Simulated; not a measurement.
# MgTe: convergence and level of theory in optics

Settings are changed, step by step, from a base run on MgTe.

Calculated with an electronic-structure code; DFT, PBE, plane-wave PAW, default files, scalar-relativistic, independent-particle optical response without local fields.

In doubt: masses and optical values from hybrid runs of this build are listed as unsure, which bears on optical spectra.

### Step 1. Starting point

The structure is hexagonal, space group P6_3mc (No. 186). The conventional cell has a = 4.520 Å, b = 4.520 Å, c = 7.330 Å, α = 90.00°, β = 90.00°, γ = 120.00°. Nearest to Te lie 4 Mg at 2.74 to 2.82 Å. Nearest to Mg lie 4 Te at 2.74 to 2.82 Å. Farther neighbours and most contacts between anions are not listed.

As a file:

```cif
data_structure
_symmetry_space_group_name_H-M 'P 1'
_symmetry_Int_Tables_number 1
_cell_length_a 4.5200
_cell_length_b 4.5200
_cell_length_c 7.3300
_cell_angle_alpha 90.000
_cell_angle_beta 90.000
_cell_angle_gamma 120.000
_cell_volume 129.69
loop_
_atom_site_label
_atom_site_type_symbol
_atom_site_fract_x
_atom_site_fract_y
_atom_site_fract_z
_atom_site_occupancy
Te1 Te 0.66667 0.33333 0.88500 1
Te2 Te 0.33333 0.66667 0.38500 1
Mg3 Mg 0.66667 0.33333 0.50000 1
Mg4 Mg 0.33333 0.66667 0.00000 1
```

### Step 2. Spectrum

With the density converged, the vertical transitions are summed over the zone.

Input file input.yaml:

```yaml
crystal:
  lattice:
    - [4.52, 0.0, 0.0]
    - [-2.26, 3.9144348251, 0.0]
    - [0.0, 0.0, 7.33]
  atoms:
    - { symbol: Te, position: [0.6666666667, 0.3333333333, 0.885] }
    - { symbol: Te, position: [0.3333333333, 0.6666666667, 0.385] }
    - { symbol: Mg, position: [0.6666666667, 0.3333333333, 0.5] }
    - { symbol: Mg, position: [0.3333333333, 0.6666666667, 0.0] }
kpoints:
  mp_grid: { grid: [6, 6, 3] }
scf:
  occupations: { method: fixed }
hamiltonian:
  xc: pbe
  pseudopotentials: { kind: paw }
output:
  optics:
    e_range: [0, 20]
    de: 0.05
    sigma: 0.1
    nscf_kmesh: { grid: [9, 9, 4] }
    bands: { spectra_wanted_up_to: 20 }
```

Run with:

```bash
> dft run input.yaml --threads 4 --pin off --max-ram 8192MiB --backend cpu --events-out ev --progress --plain --runs-dir out
```

Numbers of over 12 decimals in the logs are rounded to 6 here.

Output:

```text
[...]
Crystal: 4 atoms, lattice volume = 129.691 Å³
Basis set: ecut = 420 eV, 2539 PW (Γ)
Bands: 32, of which v1, the nominal top of the filled ones, is band 26 counted from 1 (25 counted from 0)
[...]
Space group: P63mc (ITA 186), of the structure as read, at distance tolerance 5.1e-5 Å
k-points: 14 of 108 (time reversal used)
[...]
preconditioner: auto → Resta (q_TF=auto, 2.343 Å⁻¹)  ε∞=3.2  [insulator: Δε(μ)=2.552 eV  Ē_g=8.717 eV  n_scr=22 (ndim 8)  ℏωp=13.0 eV  f_vac=0.097  ε∞_Penn≈3.2]
[...]
SCF 1 converged in 10 iterations: F = -17810.976778 eV  dr2 = 1.52e-12
[...]
SCF converged after 10 iterations
Free energy (F): -17810.976778 eV
[...]
Fermi energy:    4.819026 eV
[...]
(head of the table of spectra)
# eps_inf(xx yy zz) = 6.028226 6.028226 6.169202
# eps_inf_bands = all
# eps_inf_summed_bands(xx yy zz) = 5.988982 5.988982 6.130296
# eps_inf_completed(xx yy zz) = 6.028226 6.028226 6.169202
# k_sum = mesh_cells
# eps2_relative_error = 0.0011
# eps_inf_relative_error = 0.0037
# f_sum_n_eff(xx yy zz) = 28.683902 28.683902 28.832335 of n_electrons = 52.000000
# f_sum_n_eff_momentum_only(xx yy zz) = 16.310935 16.310935 16.338669
# n_bands = 85
# n_bands_set_by = photon_energy
# valid_up_to_ev = 28.594695
# evaluated_top_ev = 106.000000
# all_electron_strengths = true
# band_completion = completed
# lanczos_steps = 6
# wanted_up_to_ev = 20.000000
# change_inside_cells = 0.0004 (estimated)
```

It took 64 s on 4 threads of AMD EPYC 7R13 (Zen 3), shared host; peak memory 1.5 GiB; 4.2 min of CPU time.

Numbers from this step:

```
electronic dielectric constant ε∞, mean over x, y and z (by symmetry where fewer were run)                                                          : 6.075
absorption onset, first axis (α over 10⁴ cm⁻¹, or the direct gap if that lies higher)                                                               : 2.743 eV
main peak of Im epsilon, first axis                                                                                                                 : 4.566 eV
centre of weight of the strongest loss peak in the window                                                                                           : 14.13 eV
photocurrent from vertical transitions in a film 500 nm thick on a perfect mirror (two passes), AM1.5G, no front reflection, all carriers collected : 3.778 mA/cm²
least direct gap on the mesh                                                                                                                        : 2.561 eV
bands summed                                                                                                                                        : 85
spectra valid up to                                                                                                                                 : 28.59 eV
program's estimate of the k-sum error in Im epsilon                                                                                                 : 0.11 %
electrons in the f-sum                                                                                                                              : 28.68
```

The Im ε has structure finer than the step of the table below, so its rows give means over 0.5 eV, whole bins alone (the curve runs from 0 to 20 eV). Peaks (eV: height): E ∥ x or y 4.55: 21.4; E ∥ z 4.45: 19.0, 5.20: 13.2.

Table of Im ε by photon energy; means over each step:

| photon energy (eV) | E ∥ x or y | E ∥ z |
| --- | --- | --- |
| 2.0 | 0 | 0 |
| 2.5 | 0.0294 | 0.165 |
| 3.0 | 0.626 | 0.906 |
| 3.5 | 1.54 | 1.68 |
| 4.0 | 6.88 | 10.5 |
| 4.5 | 17.3 | 15.8 |
| 5.0 | 11.2 | 10.7 |
| 5.5 | 10.3 | 10.6 |
| 6.0 | 8.89 | 8.13 |
| 6.5 | 7.27 | 6.63 |
| 7.0 | 5.16 | 4.88 |
| 7.5 | 3.52 | 3.57 |
| 8.0 | 2.76 | 2.77 |
| 8.5 | 1.93 | 1.77 |
| 9.0 | 1.43 | 1.34 |
| 9.5 | 1.10 | 1.12 |
| 10.0 | 0.868 | 0.908 |
| 10.5 | 0.671 | 0.739 |
| 11.0 | 0.515 | 0.591 |
| 11.5 | 0.441 | 0.528 |
| 12.0 | 0.416 | 0.449 |
| 12.5 | 0.463 | 0.415 |
| 13.0 | 0.475 | 0.377 |
| 13.5 | 0.389 | 0.346 |
| 14.0 | 0.321 | 0.317 |
| 14.5 | 0.384 | 0.343 |
| 15.0 | 0.338 | 0.343 |
| 15.5 | 0.283 | 0.296 |
| 16.0 | 0.263 | 0.249 |
| 16.5 | 0.215 | 0.229 |
| 17.0 | 0.195 | 0.216 |
| 17.5 | 0.183 | 0.205 |
| 18.0 | 0.155 | 0.165 |
| 18.5 | 0.139 | 0.137 |
| 19.0 | 0.129 | 0.134 |
| 19.5 | 0.121 | 0.118 |

### Step 3. Base functional on a coarse mesh, 5×5×3

A hybrid is affordable only on a coarse mesh and without interpolation, so the base functional is run as a yardstick in that way too.

input.yaml, the sections that differ from step 2:

```yaml
kpoints:
  mp_grid: { grid: [4, 4, 2] }
scf:
  occupations: { method: fixed }
  n_extra_bands: 16
output:
  optics:
    e_range: [0, 12]
    de: 0.05
    sigma: 0.2
    nscf_kmesh: { grid: [5, 5, 3] }
    kdotp_interpolation: "off"
    bands: scf
# crystal, hamiltonian: as in step 2
```

Output:

```text
[...]
Crystal: 4 atoms, lattice volume = 129.691 Å³
Basis set: ecut = 420 eV, 2539 PW (Γ)
Bands: 42, of which v1, the nominal top of the filled ones, is band 26 counted from 1 (25 counted from 0)
[...]
k-points: 8 of 32
[...]
SCF 1 converged in 9 iterations: F = -17810.948987 eV  dr2 = 1.01e-12
[...]
SCF converged after 9 iterations
Free energy (F): -17810.948987 eV
[...]
Fermi energy:    4.826055 eV
[...]
(head of the table of spectra)
# eps_inf(xx yy zz) = 6.233065 6.233065 6.224461
# eps_inf_bands = summed_by_request
# eps_inf_summed_bands(xx yy zz) = 6.233065 6.233065 6.224461
# k_sum = mesh_points (output.optics.kdotp_interpolation: off)
# eps_inf_relative_error = 0.0790
# f_sum_n_eff(xx yy zz) = 16.966380 16.966380 16.746071 of n_electrons = 52.000000
# f_sum_n_eff_momentum_only(xx yy zz) = 13.727566 13.727566 13.535873
# n_bands = 42
# valid_up_to_ev = 10.226647
# loss_band_truncation_warned_of = loss_summed_bands_xx loss_summed_bands_yy loss_summed_bands_zz
# evaluated_top_ev = 89.200000
# all_electron_strengths = true
```

It took 2.5 s on 4 threads; peak memory 0.45 GiB.

Numbers from this step:

| Quantity | Value |
| --- | --- |
| electronic dielectric constant ε∞, mean over x, y and z (by symmetry where fewer were run) | 6.230 |
| least direct gap on the mesh | 2.559 eV |
| bands summed | 42 |
| spectra valid up to | 10.23 eV |
| electrons in the f-sum | 16.97 |

The sum runs over mesh points 0.32 Å⁻¹ apart with no interpolation, so peaks are partly noise of the mesh and static values carry its error.

The runs together, line E ∥ x or y. The Im ε, E ∥ x or y by photon energy; read off at these points:

| photon energy (eV) | base run | base functional on a coarse mesh, 5×5×3 |
| --- | --- | --- |
| 2.00 | 0 | 0 |
| 2.50 | 4.1e-4 | 0.692 |
| 3.00 | 0.654 | 0.262 |
| 3.50 | 1.24 | 2.59 |
| 4.00 | 6.93 | 7.37 |
| 4.50 | 20.2 | 25.1 |
| 4.60 | 21.2 | 27.4 |
| 5.00 | 9.87 | 7.66 |
| 5.35 | 11.1 | 6.14 |
| 5.50 | 9.95 | 6.40 |
| 6.00 | 8.97 | 6.17 |
| 6.50 | 7.44 | 8.44 |
| 7.00 | 5.11 | 7.99 |
| 7.50 | 3.41 | 3.87 |
| 8.00 | 2.77 | 2.62 |
| 8.50 | 1.96 | 1.85 |
| 9.00 | 1.44 | 1.19 |
| 9.50 | 1.07 | 0.781 |
| 10.00 | 0.849 | 0.992 |
| 10.50 | 0.677 | - |
| 11.00 | 0.507 | - |
| 11.50 | 0.447 | - |
| 12.00 | 0.396 | - |
| 12.50 | 0.456 | - |
| 13.00 | 0.484 | - |
| 13.50 | 0.389 | - |
| 14.00 | 0.317 | - |
| 14.50 | 0.392 | - |
| 15.00 | 0.332 | - |
| 15.50 | 0.280 | - |
| 16.00 | 0.269 | - |
| 16.50 | 0.214 | - |
| 17.00 | 0.195 | - |
| 17.50 | 0.187 | - |
| 18.00 | 0.153 | - |
| 18.50 | 0.137 | - |
| 19.00 | 0.128 | - |
| 19.50 | 0.12 | - |
| 20.00 | 0.104 | - |

ε∞ goes from 6.08 to 6.23 and the least direct gap stays at 2.56 eV, in 3.9 % of the base run's time. The lines are 0.2 eV wide here and 0.1 eV there, which moves peaks by itself. This run lacks the estimate for the higher bands; the summed bands alone gave 6.04 in the other.

### Step 4. Hybrid HSE06

A hybrid functional mixes in exact exchange, which opens the gap towards quasiparticle values at a higher cost.

This step: DFT, HSE06, plane-wave PAW, default files, scalar-relativistic, independent-particle optical response without local fields.

Changes to input.yaml since step 3:

```diff
@@ -16,3 +16,3 @@
 hamiltonian:
-  xc: pbe
+  xc: hse06
   pseudopotentials: { kind: paw }
@@ -24,3 +24,2 @@
     nscf_kmesh: { grid: [5, 5, 3] }
-    kdotp_interpolation: "off"
     bands: scf
```

Output:

```text
[...]
Crystal: 4 atoms, lattice volume = 129.691 Å³
Basis set: ecut = 420 eV, 2539 PW (Γ)
Bands: 42, of which v1, the nominal top of the filled ones, is band 26 counted from 1 (25 counted from 0)
[...]
k-points: 8 of 32
[...]
SCF 4 converged in 3 iterations: F = -17820.906688 eV  dr2 = 6.50e-12
[...]
Free energy (F): -17820.906688 eV
[...]
Fermi energy:    4.295536 eV
[...]
(head of the table of spectra)
# eps_inf(xx yy zz) = 5.048026 5.048026 5.066167
# eps_inf_bands = summed_by_request
# eps_inf_summed_bands(xx yy zz) = 5.048026 5.048026 5.066167
# k_sum = mesh_points (a hybrid's exchange is known at the k-points alone)
# f_sum_n_eff(xx yy zz) = 18.745337 18.745337 18.539569 of n_electrons = 52.000000
# f_sum_n_eff_momentum_only(xx yy zz) = 12.066852 12.066852 11.940691
# n_bands = 42
# valid_up_to_ev = 8.220706
[...]
# evaluated_top_ev = 95.550000
# all_electron_strengths = true
```

It took 3.6 min on 4 threads; peak memory 1.5 GiB.

Read-outs, printed or worked out from the files:

| Quantity | Value |
| --- | --- |
| electronic dielectric constant ε∞, mean over x, y and z (by symmetry where fewer were run) | 5.054 |
| least direct gap on the mesh | 3.427 eV |
| spectra valid up to | 8.221 eV |
| electrons in the f-sum | 18.75 |

The sum runs over mesh points 0.32 Å⁻¹ apart with no interpolation, so peaks are partly noise of the mesh and static values carry its error.

The runs together, line E ∥ x or y. Table of Im ε, E ∥ x or y by photon energy; read off at these points:

| photon energy (eV) | yardstick | hybrid HSE06 |
| --- | --- | --- |
| 2.000 | 0 | 0 |
| 2.250 | 0.0104 | 0 |
| 2.500 | 0.692 | 0 |
| 2.750 | 2.03 | 0 |
| 3.000 | 0.262 | 2.3e-4 |
| 3.250 | 0.136 | 0.0788 |
| 3.500 | 2.59 | 1.20 |
| 3.750 | 9.15 | 0.800 |
| 3.850 | 9.81 | 0.284 |
| 4.000 | 7.37 | 0.0293 |
| 4.250 | 9.31 | 0.481 |
| 4.500 | 25.1 | 4.60 |
| 4.600 | 27.4 | 7.19 |
| 4.750 | 18.2 | 7.97 |
| 5.000 | 7.66 | 5.72 |
| 5.250 | 6.97 | 12.4 |
| 5.500 | 6.40 | 23.6 |
| 5.750 | 7.91 | 10.5 |
| 6.000 | 6.17 | 7.09 |
| 6.250 | 7.27 | 5.44 |
| 6.400 | 8.92 | 5.53 |
| 6.500 | 8.44 | 6.02 |
| 6.750 | 7.86 | 7.30 |
| 7.000 | 7.99 | 5.36 |
| 7.250 | 5.97 | 7.16 |
| 7.500 | 3.87 | 7.21 |
| 7.750 | 2.90 | 7.16 |
| 8.000 | 2.62 | 8.46 |
| 8.250 | 1.86 | - |
| 8.500 | 1.85 | - |
| 8.750 | 1.32 | - |
| 9.000 | 1.19 | - |
| 9.250 | 1.01 | - |
| 9.500 | 0.781 | - |
| 9.750 | 0.893 | - |
| 10.000 | 0.992 | - |

Against “base functional on a coarse mesh, 5×5×3”: ε∞ goes from 6.23 to 5.05 and the least direct gap goes from 2.56 to 3.43 eV, at 85 times that run's time.

### Step 5. Functional LDA

Another local or semilocal functional on the same cell shows how much of the result is the choice of functional.

This step: DFT, LDA, plane-wave PAW, default files, scalar-relativistic, independent-particle optical response without local fields.

Changes to input.yaml since step 4:

```diff
@@ -11,8 +11,7 @@
 kpoints:
-  mp_grid: { grid: [4, 4, 2] }
+  mp_grid: { grid: [6, 6, 3] }
 scf:
   occupations: { method: fixed }
-  n_extra_bands: 16
 hamiltonian:
-  xc: hse06
+  xc: lda
   pseudopotentials: { kind: paw }
@@ -20,6 +19,6 @@
   optics:
-    e_range: [0, 12]
+    e_range: [0, 20]
     de: 0.05
-    sigma: 0.2
-    nscf_kmesh: { grid: [5, 5, 3] }
-    bands: scf
+    sigma: 0.1
+    nscf_kmesh: { grid: [9, 9, 4] }
+    bands: { spectra_wanted_up_to: 20 }
```

Output:

```text
[...]
Crystal: 4 atoms, lattice volume = 129.691 Å³
Basis set: ecut = 420 eV, 2539 PW (Γ)
Bands: 32, of which v1, the nominal top of the filled ones, is band 26 counted from 1 (25 counted from 0)
[...]
k-points: 14 of 108 (time reversal used)
[...]
SCF 1 converged in 9 iterations: F = -17460.968220 eV  dr2 = 3.81e-12
[...]
SCF converged after 9 iterations
Free energy (F): -17460.968220 eV
[...]
Fermi energy:    4.564260 eV
[...]
(head of the table of spectra)
# eps_inf(xx yy zz) = 6.299638 6.299638 6.438642
# eps_inf_bands = all
# eps_inf_summed_bands(xx yy zz) = 6.260253 6.260253 6.399623
# eps_inf_completed(xx yy zz) = 6.299638 6.299638 6.438642
# k_sum = mesh_cells
# eps2_relative_error = 0.0011
# eps_inf_relative_error = 0.0037
# f_sum_n_eff(xx yy zz) = 28.845699 28.845699 28.991143 of n_electrons = 52.000000
# f_sum_n_eff_momentum_only(xx yy zz) = 16.340723 16.340723 16.368291
# n_bands = 85
# n_bands_set_by = photon_energy
# valid_up_to_ev = 28.425837
# evaluated_top_ev = 105.150000
# all_electron_strengths = true
# band_completion = completed
# lanczos_steps = 6
# wanted_up_to_ev = 20.000000
# change_inside_cells = 0.0004 (estimated)
```

Run time: 64 s. Hardware: 4 threads; peak memory 1.6 GiB.

This step gave:

| Quantity | Value |
| --- | --- |
| electronic dielectric constant ε∞, mean over x, y and z (by symmetry where fewer were run) | 6.346 |
| absorption onset, first axis (α over 10⁴ cm⁻¹, or the direct gap if that lies higher) | 2.499 eV |
| main peak of Im epsilon, first axis | 4.442 eV |
| centre of weight of the strongest loss peak in the window | 13.96 eV |
| photocurrent from vertical transitions in a film 500 nm thick on a perfect mirror (two passes), AM1.5G, no front reflection, all carriers collected | 6.413 mA/cm² |
| least direct gap on the mesh | 2.317 eV |
| bands summed | 85 |
| spectra valid up to | 28.43 eV |
| electrons in the f-sum | 28.85 |

(Part 1 of 2 ends here.)

[Logs are printed without paths, hosts, clocks, repeated set-up lines and the standing remarks that a program may print on its own settings, such as how far it seeks lower states.]

[Hosts, paths, dates, database ids (printed as entryN), source tags and the programs' standing remarks are cut or masked in the printed files.]
